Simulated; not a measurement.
# EuNi2As2: parallel and opposed starts

Does EuNi2As2 prefer parallel or opposed moments?

Program: an electronic-structure code. Level of theory: PBE with U = 6 eV on Eu f; plane-wave spin-polarised DFT, collinear, PAW, self-consistent single point; PAW set soft_1. Results are calculated unless marked as measured.

Experimental background.

For EuNi2As2, tetragonal ThCr2Si2 type (Bi-flux-grown single crystal, 2 K), “Spiral magnetic ordering of the Eu moments in EuNi2As2” (2018, arxiv:1811.07343) gives, by single-crystal neutron diffraction: moment (ordered Eu moment, in the ab plane) 6.75 ± 0.06 μB [refined with spiral model; absorption correction was difficult for the irregularly shaped …].

**1. Starting point**

The structure is tetragonal, space group I4/mmm (No. 139). Conventional cell: a = 4.087 Å, b = 4.087 Å, c = 10.127 Å, α = 90.00°, β = 90.00°, γ = 90.00°. Nearest to Eu lie 10 As at 3.20 to 3.69 Å and 8 Ni at 3.25 Å. Ni has 4 As at 2.35 Å and 4 Ni at 2.89 Å and 4 Eu at 3.25 Å nearest. As has 4 Ni at 2.35 Å and 5 As at 2.74 to 3.71 Å and 5 Eu at 3.20 to 3.69 Å nearest. Farther neighbours are not listed.

**2. Run 1 (ferro +++)**

The first start has every moment pointing the same way.

input.yaml

```yaml
crystal:
  lattice:
    - [-2.0437191904, 2.0437191904, 5.0633895075]
    - [2.0437191904, -2.0437191904, 5.0633895075]
    - [2.0437191904, 2.0437191904, -5.0633895075]
  atoms:
    - { symbol: Eu, position: [0.0, 0.0, 0.0], spin: 7.0 }
    - { symbol: Ni, position: [0.75, 0.25, 0.5], spin: 1.0 }
    - { symbol: Ni, position: [0.25, 0.75, 0.5], spin: 1.0 }
    - { symbol: As, position: [0.63540339, 0.63540339, 0.0] }
    - { symbol: As, position: [0.36459661, 0.36459661, 0.0] }
magnetization:
  spin_polarized: true
kpoints:
  mp_grid: { grid: [10, 10, 10] }
hamiltonian:
  xc: pbe
  hubbard:
    sites: [{ species: Eu, l: f, u_eff: 6.0 }]
    projectors: ortho-atomic
  pseudopotentials: { kind: paw, paw: { folder: soft_1 } }
scf:
  occupations: { method: fermi_dirac, width: 0.05 }
  lower_state_search: "off"
checkpoint:
  write: ground.run
  compress: false
  write_wavefunctions: false
  write_every: 100000
```

Launch:

```sh
dft run input.yaml --threads 4 --pin off --max-ram 8192MiB --backend cpu --events-out ev --progress --plain --runs-dir out
```

Numbers of over 12 decimals in the logs are rounded to 6 here.

Output:

```text
basis.fft_grid_basis auto: the FFT boxes are laid along the combinations [[1, 0, 1], [0, 1, 1], [0, 0, 1]] of the cell's own vectors, 4.087, 4.087 and 5.830 Å long. The dense box has 30×30×40 points. Along the cell's own vectors, as sized, it would have 40×40×40, 1.78 times as many. Of the 16 symmetry operations that the crystal satisfies within crystal.symmetry.tolerance (time reversal apart; of a slab, those that k [...]
Engine: dft, aarch64-unknown-linux-gnu
Pseudopotentials: kind: paw
Pseudopotential: Eu, paw, valence charge 17, recommended cutoff 420 eV (normal), soft_1/Eu.paw
Pseudopotential: Ni, paw, valence charge 18, recommended cutoff 420 eV (normal), soft_1/Ni.paw
Pseudopotential: As, paw, valence charge 15, recommended cutoff 420 eV (normal), soft_1/As.paw
Functional definition: PBE
  parameter kappa = 0.804
  parameter beta = 0.066725
  exchange = pbe_x(kappa = kappa, mu = beta*pi^2/3)
  correlation = pbe_c(beta = beta)
Crystal: 5 atoms, lattice volume = 84.595 Å³
Basis set: ecut = 420 eV, 1677 PW (Γ), FFT grids on a1+a3, a2+a3, a3
Bands: 56, of which v1, the nominal top of the filled ones, is band 42 counted from 1 (41 counted from 0)
Symmetry: 16 space group operations
Space group: I4/mmm (ITA 139), of the structure as read, at distance tolerance 4.4e-5 Å
Magnetic group: BNS 139.531 (UNI 1191), of the structure as read, at distance tolerance 4.4e-5 Å
k-points: 102 of 1000
Non-local potential: Eu, projectors of the file, l = 0: 3, l = 1: 2, l = 2: 2, l = 3: 3
Non-local potential: Ni, projectors of the file, l = 0: 3, l = 1: 2, l = 2: 3, l = 3: 1
Non-local potential: As, projectors of the file, l = 0: 2, l = 1: 2, l = 2: 3, l = 3: 1
PAW form: soft (Blöchl's): semilocal exchange-correlation on the pseudo side does not see the compensation charge
PAW one-centre angular grid: Eu, 590 points (default); XC on 64 Gauss nodes
PAW one-centre angular grid: Ni, 590 points (default); XC on 64 Gauss nodes
PAW one-centre angular grid: As, 590 points (default); XC on 64 Gauss nodes
Initial density: superposition of atomic densities (chi_scale 0.1, normalization cell)
Starting moments: Σ|m| = 9 μB on 3 of 5 sites
Initial wavefunctions: pseudopotential atomic-orbital guess
Functional: x = pbe(κ = 0.804, μ = 0.219515), c = pbe(β = 0.066725)
SCF iter   1: F=—  HF=-30161.038741 eV  |F-HF|=—  |Δ(HF+E_count)|=         —  Δρ=1.97e-1 (↑1.97e-1 ↓1.88e-1)  dr2=1.39e1  dr2_m=2.54e1  M=7.594 μB ∫|m|=7.706 μB  β_m=0.30  ethr=3.10e-3  ⟨swp⟩=5.9  Hψ=43388  notcnv=0  defer=2
preconditioner: auto → Kerker (q_TF=auto, 2.720 Å⁻¹)  [metal: Δε(μ)=0.002 eV  Ē_g=10.992 eV  σ=0.050 eV  W_gap=0.01  n_scr=32 (ndim 8)  ℏωp=27.1 eV  f_vac=0.000  D(μ)=2.28/eV (n_scr^D=14)]
spin=Collinear: Kerker preconditioning applied to the charge; magnetization (m = ρ↑ − ρ↓) channel mixes plain (no charge-response kernel on spin).
SCF iter   2: F=—  HF=-30161.001987 eV  |F-HF|=—  |Δ(HF+E_count)|=   3.68e-2  Δρ=1.44e-1 (↑1.44e-1 ↓1.07e-1)  dr2=1.65e0  dr2_m=1.19e1  M=7.725 μB ∫|m|=7.864 μB  β_m=0.30  ethr=3.10e-3  ⟨swp⟩=3.3  Hψ=25225  notcnv=0  defer=1163
SCF iter   3: F=—  HF=-30161.429300 eV  |F-HF|=—  |Δ(HF+E_count)|=   4.27e-1  Δρ=9.52e-2 (↑9.52e-2 ↓8.39e-2)  dr2=1.41e0  dr2_m=6.04e0  M=7.481 μB ∫|m|=7.620 μB  β_m=0.30  ethr=1.99e-3  ⟨swp⟩=2.8  Hψ=18871  notcnv=0  defer=1158
SCF iter   4: F=—  HF=-30161.482700 eV  |F-HF|=—  |Δ(HF+E_count)|=   5.34e-2  Δρ=5.91e-2 (↑5.73e-2 ↓5.91e-2)  dr2=1.49e-1  dr2_m=2.57e0  M=7.422 μB ∫|m|=7.560 μB  β_m=0.30  ethr=1.70e-3  ⟨swp⟩=3.4  Hψ=21039  notcnv=0  defer=1156
SCF iter   5: F=—  HF=-30161.730327 eV  |F-HF|=—  |Δ(HF+E_count)|=   2.48e-1  Δρ=5.40e-2 (↑5.40e-2 ↓4.42e-2)  dr2=1.95e-1  dr2_m=1.84e0  M=7.385 μB ∫|m|=7.522 μB  β_m=0.30  ethr=1.80e-4  ⟨swp⟩=3.2  Hψ=29233  notcnv=0  defer=1144
SCF iter   6: F=—  HF=-30161.723515 eV  |F-HF|=—  |Δ(HF+E_count)|=   6.81e-3  Δρ=3.20e-2 (↑3.20e-2 ↓3.09e-2)  dr2=5.38e-2  dr2_m=7.53e-1  M=7.311 μB ∫|m|=7.443 μB  β_m=0.30  ethr=1.80e-4  ⟨swp⟩=3.5  Hψ=21714  notcnv=0  defer=1145
SCF iter   7: F=—  HF=-30161.764792 eV  |F-HF|=—  |Δ(HF+E_count)|=   4.13e-2  Δρ=2.60e-2 (↑2.06e-2 ↓2.60e-2)  dr2=5.12e-2  dr2_m=4.14e-1  M=7.225 μB ∫|m|=7.354 μB  β_m=0.30  ethr=6.48e-5  ⟨swp⟩=2.5  Hψ=20860  notcnv=0  defer=1128
SCF iter   8: F=—  HF=-30161.788162 eV  |F-HF|=—  |Δ(HF+E_count)|=   2.34e-2  Δρ=1.87e-2 (↑1.67e-2 ↓1.87e-2)  dr2=9.31e-3  dr2_m=2.41e-1  M=7.198 μB ∫|m|=7.324 μB  β_m=0.30  ethr=6.17e-5  ⟨swp⟩=2.2  Hψ=15110  notcnv=0  defer=1080
Mixer restart at iter 8: flushing history
spin-set hold released at iteration 8 (site moments contracting): the magnetisation degrees of freedom join the quasi-Newton model from the next iteration; the mixer history was flushed
SCF iter   9: F=—  HF=-30161.803170 eV  |F-HF|=—  |Δ(HF+E_count)|=   1.50e-2  Δρ=1.36e-2 (↑1.30e-2 ↓1.36e-2)  dr2=2.38e-3  dr2_m=1.37e-1  M=7.170 μB ∫|m|=7.291 μB  β_m=0.65  ethr=1.12e-5  ⟨swp⟩=2.0  Hψ=16534  notcnv=0  defer=1080
SCF iter  10: F=—  HF=-30161.831022 eV  |F-HF|=—  |Δ(HF+E_count)|=   2.79e-2  Δρ=7.77e-3 (↑3.18e-3 ↓7.77e-3)  dr2=6.94e-2  dr2_m=4.73e-3  M=7.059 μB ∫|m|=7.165 μB  β_m=0.56  ethr=2.86e-6  ⟨swp⟩=2.5  Hψ=24796  notcnv=0  defer=1080
SCF iter  11: F=—  HF=-30161.823276 eV  |F-HF|=—  |Δ(HF+E_count)|=   7.75e-3  Δρ=3.05e-3 (↑3.05e-3 ↓1.20e-3)  dr2=2.22e-3  dr2_m=3.23e-3  M=7.065 μB ∫|m|=7.170 μB  β_m=0.78  ethr=2.86e-6  ⟨swp⟩=2.8  Hψ=24014  notcnv=0  defer=1080
SCF iter  12: F=—  HF=-30161.823943 eV  |F-HF|=—  |Δ(HF+E_count)|=   6.67e-4  Δρ=1.46e-3 (↑1.46e-3 ↓5.03e-4)  dr2=2.20e-3  dr2_m=1.93e-4  M=7.042 μB ∫|m|=7.145 μB  β_m=0.89  ethr=2.67e-6  ⟨swp⟩=1.9  Hψ=14597  notcnv=0  defer=1076
SCF iter  13: F=—  HF=-30161.823761 eV  |F-HF|=—  |Δ(HF+E_count)|=   1.82e-4  Δρ=1.84e-4 (↑1.84e-4 ↓1.17e-4)  dr2=3.48e-5  dr2_m=9.11e-6  M=7.035 μB ∫|m|=7.147 μB  β_m=0.72  ethr=2.64e-6  ⟨swp⟩=2.3  Hψ=14236  notcnv=0  defer=1076
SCF iter  14: F=—  HF=-30161.823736 eV  |F-HF|=—  |Δ(HF+E_count)|=   2.51e-5  Δρ=1.52e-4 (↑1.52e-4 ↓1.28e-4)  dr2=4.12e-5  dr2_m=2.78e-6  M=7.033 μB ∫|m|=7.146 μB  β_m=0.85  ethr=4.20e-8  ⟨swp⟩=2.5  Hψ=18303  notcnv=0  defer=1076
SCF iter  15: F=—  HF=-30161.823740 eV  |F-HF|=—  |Δ(HF+E_count)|=   4.62e-6  Δρ=1.65e-4 (↑1.51e-4 ↓1.65e-4)  dr2=6.14e-5  dr2_m=5.46e-8  M=7.033 μB ∫|m|=7.147 μB  β_m=0.80  ethr=4.20e-8  ⟨swp⟩=2.1  Hψ=14266  notcnv=0  defer=1076
SCF iter  16: F=—  HF=-30161.823734 eV  |F-HF|=—  |Δ(HF+E_count)|=   6.37e-6  Δρ=2.89e-5 (↑2.61e-5 ↓2.89e-5)  dr2=2.25e-6  dr2_m=2.95e-8  M=7.034 μB ∫|m|=7.147 μB  β_m=0.65  ethr=4.20e-8  ⟨swp⟩=2.0  Hψ=14173  notcnv=0  defer=1076
SCF iter  17: F=-30161.823734 eV  HF=-30161.823734 eV  |F-HF|=3.48e-8  |Δ(HF+E_count)|=   2.95e-7  Δρ=5.77e-6 (↑5.77e-6 ↓4.78e-6)  dr2=9.86e-8  dr2_m=2.24e-9  M=7.034 μB ∫|m|=7.147 μB  ethr=1.20e-10  ⟨swp⟩=11.6  Hψ=57425  notcnv=0
SCF 1 converged in 17 iterations: F = -30161.823734 eV  dr2 = 9.86e-8
  greatest PAW one-centre occupation: 1.001 electrons in one spin orbital (limit 2), on the Ni atom at site 2 (counted from 0), in its partial waves of l = 1
SCF converged after 17 iterations
Magnetization: 7.0336 μB (45.0168 up, 37.9832 down)
Absolute magnetization: 7.1499 μB (∫|ρ↑−ρ↓|, with the PAW one-centre terms)
Spin contamination: 0.0685 ħ² per cell (⟨S²⟩ above its minimum at these occupations)
Per-site moments (μB) at R_I (Å): [(6.888977, 1.319598), (-0.0044441, 0.969466), (-0.0044441, 0.969466), (-0.014962, 0.969466), (-0.014962, 0.969466)]
Free energy (F): -30161.823734 eV
Harris-Foulkes:  -30161.823734 eV  (|F-HF|=3.48e-8)
Internal energy: -30161.803275 eV  (E = F + TS)
E sigma→0 (E₀):  -30161.813504 eV
Entropy (-TS):   -0.020458 eV (-4.092 meV/atom)
Fermi energy:    14.613549 eV
--- Per-component energies (eV) ---
  E_band       = -993.762342
  E_kinetic    = 1177.709677
  E_local      = -12610.334896  (includes V_loc(G=0)·N_el)
  E_nonlocal   = -339.712577
  E_hartree    = 6600.082835
  E_xc         = -516.433040
  E_vxc        = -614.549639  (∫ρ·V_xc dr)
  E_hubbard    = 0.273848  (on-site DFT+U / exact-exchange correction)
  E_vhub       = -20.257403  (the Hubbard potential's part of the band-sum identity)
  E_paw        = -13815.795614  (= ΣΔE_a)
  E_vpaw       = -1786.800213  (= ΣTr[D̂ρ^β])
  E_aug_tail   = 0.001708  (compensation charges beyond the density's cutoff)
  E_ewald      = -10657.595215
  E_smearing   = -0.020458  (= −TS)
  E_closure    = 0.000000  (closes the sum)
  Σ components = -30161.823734   (vs F -30161.823734, Δ=0.00e0)
Occupation matrices written to <dir>
```

Wall time 31 s (4 threads of Arm Neoverse V1, shared host); peak memory 1 GiB; 2 min of CPU time.

In the SCF lines HF is the Harris–Foulkes energy and dr2 the Hartree energy of the density residual, in eV; the loop may stop once dr2 is under the threshold and the program's other checks hold. Hψ counts applications of the Hamiltonian.

Site moment by atom:

```
atom  site moment (μB)
 Eu1              6.89
 Ni2              0.00
 Ni3              0.00
 As4             -0.01
 As5             -0.01
```

The run ends ferromagnetic, with moments up to 6.89 μB; some typed moments fell under 0.15 μB.

**3. Run 2 (antiferro q=(1/2,1/2,1/2) +−+−−+)**

Wavevectors q are in fractions of the reciprocal vectors of the first cell as typed.

Now an order with opposed moments, at the same cutoff and smearing.

The cell is doubled to 10 atoms to hold this order.

input.yaml, the sections that differ from step 2:

```yaml
crystal:
  lattice:
    - [-4.0874383808, 4.0874383808, 10.126779015]
    - [0.0, 0.0, 10.126779015]
    - [0.0, 4.0874383808, 0.0]
  atoms:
    - { symbol: Eu, position: [0.0, 0.0, 0.0], spin: 7.0 }
    - { symbol: Eu, position: [0.5, 0.0, 0.0], spin: -7.0 }
    - { symbol: Ni, position: [0.0, 0.25, 0.5], spin: 1.0 }
    - { symbol: Ni, position: [0.5, 0.25, 0.5], spin: -1.0 }
    - { symbol: Ni, position: [0.5, 0.75, 0.5], spin: -1.0 }
    - { symbol: Ni, position: [0.0, 0.75, 0.5], spin: 1.0 }
    - { symbol: As, position: [0.0, 0.63540339, 0.0] }
    - { symbol: As, position: [0.5, 0.63540339, 0.0] }
    - { symbol: As, position: [0.0, 0.36459661, 0.0] }
    - { symbol: As, position: [0.5, 0.36459661, 0.0] }
kpoints:
  mp_grid: { grid: [5, 10, 10] }
# magnetization, hamiltonian, scf, checkpoint: as in step 2
```

Output:

```text
[...]
Crystal: 10 atoms, lattice volume = 169.190 Å³
Basis set: ecut = 420 eV, 3297 PW (Γ), FFT grids on a1−a2−a3, a2, a3
Bands: 111, of which v1, the nominal top of the filled ones, is band 83 counted from 1 (82 counted from 0)
Symmetry: 8 space group operations
[...]
k-points: 108 of 500
[...]
Starting moments: Σ|m| = 18 μB on 6 of 10 sites
Starting magnetic order: antiferromagnet; a translation exchanges its spin sublattices: spin-degenerate at every k-point
[...]
SCF iter   1: F=—  HF=-60322.183149 eV  |F-HF|=—  |Δ(HF+E_count)|=         —  Δρ=1.92e-1 (↑1.92e-1 ↓1.92e-1)  dr2=2.78e1  dr2_m=5.06e1  M=0.000 μB ∫|m|=15.436 μB  β_m=0.30  ethr=3.10e-3  ⟨swp⟩=4.4  Hψ=48282  notcnv=0  defer=234
[...]
SCF iter  19: F=-60323.652288 eV  HF=-60323.652288 eV  |F-HF|=3.65e-8  |Δ(HF+E_count)|=   3.77e-9  Δρ=2.77e-6 (↑2.77e-6 ↓2.77e-6)  dr2=4.37e-8  dr2_m=3.57e-11  M=0.000 μB ∫|m|=14.331 μB  ethr=6.02e-11  ⟨swp⟩=3.0  Hψ=22739  notcnv=0
SCF 1 converged in 19 iterations: F = -60323.652288 eV  dr2 = 4.37e-8
[...]
SCF converged after 19 iterations
Magnetization: 0.0000 μB (83.0000 up, 83.0000 down)
Absolute magnetization: 14.3803 μB (∫|ρ↑−ρ↓|, with the PAW one-centre terms)
[...]
Per-site moments (μB) at R_I (Å): [(6.889968, 1.319598), (-6.889968, 1.319598), (-1.0676987691328438e-6, 0.969466), (1.0676987692326082e-6, 0.969466), (1.0676987692645564e-6, 0.969466), (-1.0676987695958835e-6, 0.969466), (0.014734, 0.969466), (-0.014734, 0.969466), (0.014734, 0.969466), (-0.014734, 0.969466)]
Free energy (F): -60323.652288 eV
[...]
Internal energy: -60323.609413 eV  (E = F + TS)
E sigma→0 (E₀):  -60323.630851 eV
Entropy (-TS):   -0.042875 eV (-4.287 meV/atom)
Fermi energy:    14.610264 eV
[...]
Occupation matrices written to <dir>
```

Wall time 92 s (4 threads); peak memory 3 GiB; 6.1 min of CPU time.

Site moment by atom:

| atom | site moment (μB) |
| --- | --- |
| Eu1 | 6.89 |
| Eu2 | -6.89 |
| Ni3 | 0.00 |
| Ni4 | 0.00 |
| Ni5 | 0.00 |
| Ni6 | 0.00 |
| As7 | 0.01 |
| As8 | -0.01 |
| As9 | 0.01 |
| As10 | -0.01 |

The run ends antiferromagnetic, with moments up to 6.89 μB; some typed moments fell under 0.15 μB, 0.482 meV an atom below the first run in free energy.

**4. Order 3, typed as antiferro q=(0,0,1/2) +−+−+−**

A self-consistent run from these starting moments shows which magnetic state they lead to.

This order needs a doubled cell of 10 atoms.

This run holds the same structure in another cell (a 11.660 → 5.830 Å, b 10.127 → 5.830 Å, c 4.087 → 11.660 Å, α 90.0 → 139.0°, β 69.5 → 139.0°, γ 29.7 → 59.4°).

input.yaml, the sections that differ from step 3:

```yaml
crystal:
  lattice:
    - [-2.0437191904, 2.0437191904, 5.0633895075]
    - [2.0437191904, -2.0437191904, 5.0633895075]
    - [4.0874383808, 4.0874383808, -10.126779015]
  atoms:
    - { symbol: Eu, position: [0.0, 0.0, 0.0], spin: 7.0 }
    - { symbol: Eu, position: [0.0, 0.0, 0.5], spin: -7.0 }
    - { symbol: Ni, position: [0.75, 0.25, 0.25], spin: 1.0 }
    - { symbol: Ni, position: [0.75, 0.25, 0.75], spin: -1.0 }
    - { symbol: Ni, position: [0.25, 0.75, 0.25], spin: 1.0 }
    - { symbol: Ni, position: [0.25, 0.75, 0.75], spin: -1.0 }
    - { symbol: As, position: [0.63540339, 0.63540339, 0.0] }
    - { symbol: As, position: [0.63540339, 0.63540339, 0.5] }
    - { symbol: As, position: [0.36459661, 0.36459661, 0.0] }
    - { symbol: As, position: [0.36459661, 0.36459661, 0.5] }
kpoints:
  mp_grid: { grid: [10, 10, 5] }
# magnetization, hamiltonian, scf, checkpoint: as in step 3
```

Output:

```text
[...]
Crystal: 10 atoms, lattice volume = 169.190 Å³
Basis set: ecut = 420 eV, 3355 PW (Γ), FFT grids on a1+a2+a3, a2, −a1+a2
Bands: 111, of which v1, the nominal top of the filled ones, is band 83 counted from 1 (82 counted from 0)
Symmetry: 4 space group operations
[...]
k-points: 93 of 500 (time reversal used)
[...]
Free energy (F): -60323.647114 eV
[...]
Internal energy: -60323.605642 eV  (E = F + TS)
E sigma→0 (E₀):  -60323.626378 eV
Entropy (-TS):   -0.041472 eV (-4.147 meV/atom)
Fermi energy:    14.615883 eV
[...]
Occupation matrices written to <dir>
[key lines of the parts left out:]
SCF converged after 18 iterations
Magnetization: 0.0000 μB (83.0000 up, 83.0000 down)
```

Wall time 2.2 min (4 threads); peak memory 2.6 GiB; 8.7 min of CPU time.

Site moment by atom:

| atom | site moment (μB) |
| --- | --- |
| Eu1 | 6.88 |
| Eu2 | -6.88 |
| Ni3 | 0.00 |
| Ni4 | 0.00 |
| Ni5 | 0.00 |
| Ni6 | 0.00 |
| As7 | 0.00 |
| As8 | 0.00 |
| As9 | 0.00 |
| As10 | 0.00 |

The run ends antiferromagnetic, with moments up to 6.88 μB; some typed moments fell under 0.15 μB.

**5. Start 4: antiferro q=(0,1/2,0) +−+−−+**

The density is converged from the given moments; the state reached depends on that start.

This order needs a doubled cell of 10 atoms.

This run holds the same structure in another cell (b 5.830 → 11.660 Å, c 11.660 → 5.830 Å).

input.yaml, the sections that differ from step 4:

```yaml
crystal:
  lattice:
    - [-2.0437191904, 2.0437191904, 5.0633895075]
    - [4.0874383808, -4.0874383808, 10.126779015]
    - [2.0437191904, 2.0437191904, -5.0633895075]
  atoms:
    - { symbol: Eu, position: [0.0, 0.0, 0.0], spin: 7.0 }
    - { symbol: Eu, position: [0.0, 0.5, 0.0], spin: -7.0 }
    - { symbol: Ni, position: [0.75, 0.125, 0.5], spin: 1.0 }
    - { symbol: Ni, position: [0.75, 0.625, 0.5], spin: -1.0 }
    - { symbol: Ni, position: [0.25, 0.375, 0.5], spin: -1.0 }
    - { symbol: Ni, position: [0.25, 0.875, 0.5], spin: 1.0 }
    - { symbol: As, position: [0.63540339, 0.317701695, 0.0] }
    - { symbol: As, position: [0.63540339, 0.817701695, 0.0] }
    - { symbol: As, position: [0.36459661, 0.182298305, 0.0] }
    - { symbol: As, position: [0.36459661, 0.682298305, 0.0] }
kpoints:
  mp_grid: { grid: [10, 5, 10] }
# magnetization, hamiltonian, scf, checkpoint: as in step 4
```

Output:

```text
[...]
Crystal: 10 atoms, lattice volume = 169.190 Å³
Basis set: ecut = 420 eV, 3343 PW (Γ), FFT grids on a1+a3, a2+2a3, a3
Bands: 111, of which v1, the nominal top of the filled ones, is band 83 counted from 1 (82 counted from 0)
Symmetry: 4 space group operations
[...]
k-points: 141 of 500
[...]
Starting moments: Σ|m| = 18 μB on 6 of 10 sites
[...]
Free energy (F): -60323.645613 eV
[...]
Internal energy: -60323.604071 eV  (E = F + TS)
E sigma→0 (E₀):  -60323.624842 eV
Entropy (-TS):   -0.041542 eV (-4.154 meV/atom)
Fermi energy:    14.613005 eV
[...]
Occupation matrices written to <dir>
[key lines of the parts left out:]
SCF converged after 19 iterations
Magnetization: 0.0000 μB (83.0000 up, 83.0000 down)
```

The job ended after 1.9 min (4 threads; peak memory 3.7 GiB; 7.6 min of CPU time).

The run ends antiferromagnetic, with moments up to 6.89 μB; some typed moments fell under 0.15 μB, 0.185 meV an atom above the first run in free energy.

(Continued in part 2 of 2.)

[Logs and program files are shortened in this print: banners, set-up blocks, solver, clock and traceback lines can be left out without a mark of their own.]

[Logs are printed without paths, hosts, clocks, repeated set-up lines and the standing remarks that a program may print on its own settings, such as how far it seeks lower states.]

[Hosts, paths, dates, database ids (printed as entryN), source tags and the programs' standing remarks are cut or masked in the printed files.]

[Where a cell is said to come from a database of computed structures, the database is the Materials Project.]
